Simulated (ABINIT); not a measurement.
**Completion of the band sum in GW: NaF (Villiaumite)**

Wanted: gap and time of NaF (Villiaumite) with truncated and completed band sums.

Method: PBE and many-body steps on it, plane waves, in ABINIT 10.8.3.

Most raw output is cut from this account.

The database entry behind the starting cell differs from later determinations by our own check (0.1 to 0.3 % short, probably kX units), so it need not match the best structure at ambient conditions.

## (1) Starting point

Symmetry: Fm-3m, No. 225, cubic system. Conventional cell: a = 4.620 Å, b = 4.620 Å, c = 4.620 Å, α = 90.00°, β = 90.00°, γ = 90.00°. Nearest to Na lie 6 F at 2.31 Å. Nearest to F lie 6 Na at 2.31 Å. Farther neighbours and most contacts between anions are not listed.

The cell and positions come from the Crystallography Open Database and are kept as given unless a step says otherwise.

## (2) Empty states on the mesh, 6×6×6 mesh, 224 bands

This step: ABINIT 10.8.3; DFT, PBE, plane waves, norm-conserving pseudopotentials.

The sums over transitions need many empty states on a uniform mesh; this step solves for them.

Input file run.abi:

```
acell 3*1.0 Angstrom
rprim 
  0.000000000000 2.310000000000 2.310000000000
  2.310000000000 0.000000000000 2.310000000000
  2.310000000000 2.310000000000 0.000000000000
ntypat 2
znucl 11 9
natom 2
typat 1 2
xred 
  0.000000000000 0.000000000000 0.000000000000
  0.500000000000 0.500000000000 0.500000000000
pp_dirpath "pseudos"
pseudos "Na.upf, F.upf"
ecut 38
ngkpt 6 6 6
nshiftk 1
shiftk 0 0 0
kptopt 1
chksymbreak 0
irdden 1
istwfk *1
nband 224
prtvol 0
optdriver 6
gwr_task "HDIAGO"
paral_kgb 0
occopt 1
indata_prefix "in"
outdata_prefix "out"
tmpdata_prefix "tmp"
```

Run with:

```
$ OMP_NUM_THREADS=1 mpirun -n 4 abinit run.abi > log
```

The job ended after 27 s (4 MPI ranks of AMD EPYC 7R43, shared host; peak memory 1.1 GiB).

Numbers from this step:

```
gap                                                           : 6.390 eV
k of the valence top                                          : 0, 0, 0
k of the conduction bottom                                    : 0, 0, 0
least direct gap                                              : 6.390 eV
k points computed                                             : 16
lowest point of the top converged band, above the valence top : 232.0358 eV
```

On this mesh the gap is 6.390 eV.

The density comes from a self-consistent run that is not shown.

## (3) Screening, 6×6×6 mesh, 216 bands, screening to 304.8 eV

The RPA dielectric matrix is built and inverted for each q.

This step: RPA screening on PBE, plane waves, norm-conserving pseudopotentials.

Edit run.abi of step 2 so:

```diff
@@ -20,10 +20,11 @@
 chksymbreak 0
-irdden 1
 istwfk *1
-nband 224
-prtvol 0
-optdriver 6
-gwr_task "HDIAGO"
-paral_kgb 0
 occopt 1
+irdwfk 1
+optdriver 3
+nband 216
+ecuteps 11.2
+inclvkb 2
+awtr 1
+symchi 1
 indata_prefix "in"
```

It took 5.1 min on 4 MPI ranks; peak memory 1.8 GiB; 21 min of CPU time.

This step gave:

```yaml
eps_infinity_with_local_fields_on_this_mesh_along_the_program_s_q_direction: 1.799
the_same_without_local_fields: 1.901
plasma_frequency: 29.91 eV
plane_waves_in_the_screening_matrix: 307
```

Local fields lower ε∞ by 5 %.

## (4) 216 bands

The self-energy is evaluated for the states that the input lists, and the levels follow from it, in one-shot runs by the linearised quasiparticle equation.

This step: G0W0 on PBE, plane waves, norm-conserving pseudopotentials.

Edit run.abi of step 3 so:

```diff
@@ -23,8 +23,15 @@
 irdwfk 1
-optdriver 3
+optdriver 4
 nband 216
+gwcalctyp 0
+ecutsigx 38
+symsigma 1
+nkptgw 1
+kptgw 
+  0.0000000000 0.0000000000 0.0000000000
+bdgw 
+  6 12
 ecuteps 11.2
-inclvkb 2
-awtr 1
-symchi 1
+irdscr 1
+ppmodel 1
 indata_prefix "in"
```

The job ended after 44 s (4 MPI ranks; peak memory 1.9 GiB; 2.9 min of CPU time).

This step gave:

```yaml
g0w0_gap_on_the_points_computed: 10.66 eV
starting_gap_on_the_mesh: 6.390 eV
k_of_the_valence_top: 0, 0, 0
k_of_the_conduction_bottom: 0, 0, 0
z_at_the_valence_top: 0.822
z_at_the_conduction_bottom: 0.904
least_direct_g0w0_gap_on_the_computed_points: 10.66 eV
```

The gap on the mesh goes from 6.39 eV to 10.66 eV, a correction of +4.27 eV.

## (5) Screening, 6×6×6 mesh, 26 bands, screening to 304.8 eV

This step: RPA screening on PBE, plane waves, norm-conserving pseudopotentials.

Edit run.abi of step 4 so:

```diff
@@ -23,15 +23,8 @@
 irdwfk 1
-optdriver 4
-nband 216
-gwcalctyp 0
-ecutsigx 38
-symsigma 1
-nkptgw 1
-kptgw 
-  0.0000000000 0.0000000000 0.0000000000
-bdgw 
-  6 12
+optdriver 3
+nband 26
 ecuteps 11.2
-irdscr 1
-ppmodel 1
+inclvkb 2
+awtr 1
+symchi 1
 indata_prefix "in"
```

The job ended after 34 s (4 MPI ranks; peak memory 0.67 GiB; 2.3 min of CPU time).

This step gave:

```yaml
eps_infinity_with_local_fields_on_this_mesh_along_the_program_s_q_direction: 1.765
the_same_without_local_fields: 1.845
plasma_frequency: 29.91 eV
plane_waves_in_the_screening_matrix: 307
```

## (6) 26 bands

This step: G0W0 on PBE, plane waves, norm-conserving pseudopotentials.

Edit run.abi of step 5 so:

```diff
@@ -23,8 +23,15 @@
 irdwfk 1
-optdriver 3
+optdriver 4
 nband 26
+gwcalctyp 0
+ecutsigx 38
+symsigma 1
+nkptgw 1
+kptgw 
+  0.0000000000 0.0000000000 0.0000000000
+bdgw 
+  6 12
 ecuteps 11.2
-inclvkb 2
-awtr 1
-symchi 1
+irdscr 1
+ppmodel 1
 indata_prefix "in"
```

Wall time 11 s (4 MPI ranks); peak memory 0.87 GiB; 42 s of CPU time.

Numbers from this step:

```
G0W0 gap on the points computed              : 10.47 eV
starting gap on the mesh                     : 6.390 eV
k of the valence top                         : 0, 0, 0
k of the conduction bottom                   : 0, 0, 0
Z at the valence top                         : 0.819
Z at the conduction bottom                   : 0.905
least direct G0W0 gap on the computed points : 10.47 eV
```

Against G0W0 in ABINIT (6×6×6 mesh, 216 bands, screening to 304.8 eV, Godby-Needs plasmon pole), the gap moves by −0.186 eV.

## (7) Screening, 6×6×6 mesh, 26 bands, screening to 304.8 eV

This step: RPA screening on PBE, plane waves, norm-conserving pseudopotentials.

Edit run.abi of step 6 so:

```diff
@@ -23,15 +23,10 @@
 irdwfk 1
-optdriver 4
+optdriver 3
 nband 26
-gwcalctyp 0
-ecutsigx 38
-symsigma 1
-nkptgw 1
-kptgw 
-  0.0000000000 0.0000000000 0.0000000000
-bdgw 
-  6 12
 ecuteps 11.2
-irdscr 1
-ppmodel 1
+inclvkb 2
+awtr 1
+symchi 1
+gwcomp 1
+gwencomp 1.5
 indata_prefix "in"
```

Run time: 2.7 min. Hardware: 4 MPI ranks; peak memory 0.77 GiB.

Numbers from this step:

| Property | Result |
| --- | --- |
| ε∞ with local fields, on this mesh, along the program's q direction | 1.769 |
| the same without local fields | 1.845 |
| plasma frequency | 29.91 eV |
| plane waves in the screening matrix | 307 |

## (8) 26 bands, completed

This step: G0W0 on PBE, plane waves, norm-conserving pseudopotentials.

Edit run.abi of step 7 so:

```diff
@@ -23,8 +23,15 @@
 irdwfk 1
-optdriver 3
+optdriver 4
 nband 26
+gwcalctyp 0
+ecutsigx 38
+symsigma 1
+nkptgw 1
+kptgw 
+  0.0000000000 0.0000000000 0.0000000000
+bdgw 
+  6 12
 ecuteps 11.2
-inclvkb 2
-awtr 1
-symchi 1
+irdscr 1
+ppmodel 1
 gwcomp 1
```

Run time: 9.4 s. Hardware: 4 MPI ranks; peak memory 0.9 GiB.

This step gave:

```
G0W0 gap on the points computed              : 11.20 eV
starting gap on the mesh                     : 6.390 eV
k of the valence top                         : 0, 0, 0
k of the conduction bottom                   : 0, 0, 0
least direct G0W0 gap on the computed points : 11.20 eV
```

Against G0W0 in ABINIT (6×6×6 mesh, 216 bands, screening to 304.8 eV, Godby-Needs plasmon pole), the gap moves by +0.536 eV.

## (9) Screening, 6×6×6 mesh, 81 bands, screening to 304.8 eV

This step: RPA screening on PBE, plane waves, norm-conserving pseudopotentials.

Edit run.abi of step 8 so:

```diff
@@ -23,17 +23,8 @@
 irdwfk 1
-optdriver 4
-nband 26
-gwcalctyp 0
-ecutsigx 38
-symsigma 1
-nkptgw 1
-kptgw 
-  0.0000000000 0.0000000000 0.0000000000
-bdgw 
-  6 12
+optdriver 3
+nband 81
 ecuteps 11.2
-irdscr 1
-ppmodel 1
-gwcomp 1
-gwencomp 1.5
+inclvkb 2
+awtr 1
+symchi 1
 indata_prefix "in"
```

It took 1.9 min on 4 MPI ranks; peak memory 0.97 GiB; 7.5 min of CPU time.

This step gave:

```yaml
eps_infinity_with_local_fields_on_this_mesh_along_the_program_s_q_direction: 1.795
the_same_without_local_fields: 1.896
plasma_frequency: 29.91 eV
plane_waves_in_the_screening_matrix: 307
```

## (10) 81 bands

This step: G0W0 on PBE, plane waves, norm-conserving pseudopotentials.

Edit run.abi of step 9 so:

```diff
@@ -23,8 +23,15 @@
 irdwfk 1
-optdriver 3
+optdriver 4
 nband 81
+gwcalctyp 0
+ecutsigx 38
+symsigma 1
+nkptgw 1
+kptgw 
+  0.0000000000 0.0000000000 0.0000000000
+bdgw 
+  6 12
 ecuteps 11.2
-inclvkb 2
-awtr 1
-symchi 1
+irdscr 1
+ppmodel 1
 indata_prefix "in"
```

Run time: 19 s. Hardware: 4 MPI ranks; peak memory 1.2 GiB.

This step gave:

```yaml
g0w0_gap_on_the_points_computed: 10.48 eV
starting_gap_on_the_mesh: 6.390 eV
k_of_the_valence_top: 0, 0, 0
k_of_the_conduction_bottom: 0, 0, 0
least_direct_g0w0_gap_on_the_computed_points: 10.48 eV
```

Against G0W0 in ABINIT (6×6×6 mesh, 216 bands, screening to 304.8 eV, Godby-Needs plasmon pole), the gap moves by −0.183 eV.

## (11) Screening, 6×6×6 mesh, 81 bands, screening to 304.8 eV

This step: RPA screening on PBE, plane waves, norm-conserving pseudopotentials.

Edit run.abi of step 10 so:

```diff
@@ -23,15 +23,10 @@
 irdwfk 1
-optdriver 4
+optdriver 3
 nband 81
-gwcalctyp 0
-ecutsigx 38
-symsigma 1
-nkptgw 1
-kptgw 
-  0.0000000000 0.0000000000 0.0000000000
-bdgw 
-  6 12
 ecuteps 11.2
-irdscr 1
-ppmodel 1
+inclvkb 2
+awtr 1
+symchi 1
+gwcomp 1
+gwencomp 1.5
 indata_prefix "in"
```

The job ended after 4.6 min (4 MPI ranks; peak memory 1.1 GiB; 18 min of CPU time).

This step gave:

* ε∞ with local fields, on this mesh, along the program's q direction: 1.796
* the same without local fields: 1.896
* plasma frequency: 29.91 eV
* plane waves in the screening matrix: 307

## (12) 81 bands, completed

This step: G0W0 on PBE, plane waves, norm-conserving pseudopotentials.

Edit run.abi of step 11 so:

```diff
@@ -23,8 +23,15 @@
 irdwfk 1
-optdriver 3
+optdriver 4
 nband 81
+gwcalctyp 0
+ecutsigx 38
+symsigma 1
+nkptgw 1
+kptgw 
+  0.0000000000 0.0000000000 0.0000000000
+bdgw 
+  6 12
 ecuteps 11.2
-inclvkb 2
-awtr 1
-symchi 1
+irdscr 1
+ppmodel 1
 gwcomp 1
```

Wall time 19 s (4 MPI ranks); peak memory 1.2 GiB; 76 s of CPU time.

This step gave:

```
G0W0 gap on the points computed              : 10.88 eV
starting gap on the mesh                     : 6.390 eV
k of the valence top                         : 0, 0, 0
k of the conduction bottom                   : 0, 0, 0
least direct G0W0 gap on the computed points : 10.88 eV
```

Against G0W0 in ABINIT (6×6×6 mesh, 216 bands, screening to 304.8 eV, Godby-Needs plasmon pole), the gap moves by +0.217 eV.

## (13) Side by side

Times are wall times on 4 MPI ranks of AMD EPYC 7R43, shared host, good to a factor of about two. A run's time includes the screening step that it read.

```
                run   mesh  bands  screening cutoff (eV)  DFT gap (eV)  gap on the mesh (eV)  direct (eV)  ε∞ used     time
          216 bands  6×6×6    216                  304.8         6.390                10.660       10.660     1.80  5.9 min
           26 bands  6×6×6     26                  304.8         6.390                10.474       10.474     1.77     45 s
26 bands, completed  6×6×6     26                  304.8         6.390                11.196       11.196     1.77  2.9 min
           81 bands  6×6×6     81                  304.8         6.390                10.477       10.477     1.80  2.2 min
81 bands, completed  6×6×6     81                  304.8         6.390                10.877       10.877     1.80  4.9 min
```

## (14) Results

```yaml
216_bands: 10.660 eV
26_bands: 10.474 eV
26_bands_completed: 11.196 eV
81_bands: 10.477 eV
81_bands_completed: 10.877 eV
```

**Reading.** 26 bands: −0.186 eV against 216 bands. 26 bands, completed: +0.536 eV against 216 bands. 81 bands: −0.183 eV against 216 bands. 81 bands, completed: +0.217 eV against 216 bands. The row with most bands is itself short of the limit, so it is no exact reference, and agreement of a truncated run with it can be a cancellation between the edges. In the G0W0 runs levels were corrected at 1 k point alone, so a gap called «on the mesh» is the least over those, and an edge elsewhere would be missed.

[Paths, hosts, dates, memory and timing lines, banners, echoed tables and standing remarks are left out of the program output.]

[Logs are printed without paths, hosts, clocks, repeated set-up lines and the standing remarks that a program may print on its own settings, such as how far it seeks lower states.]

[Runs of the session that timed out or met a known fault of the program may be left out.]

[Hosts, paths, dates, database ids (printed as entryN), source tags and the programs' standing remarks are cut or masked in the printed files.]

[G0W0 gaps are taken among the corrected bands and points alone; a level outside them can change the order at an edge.]

[Where the unnamed code stands beside ABINIT at settings called matched, ABINIT's density can come from a denser mesh and the files from another edition; pairs whose starting gaps differed by over 0.03 eV were left out, so agreement reads better than it is.]
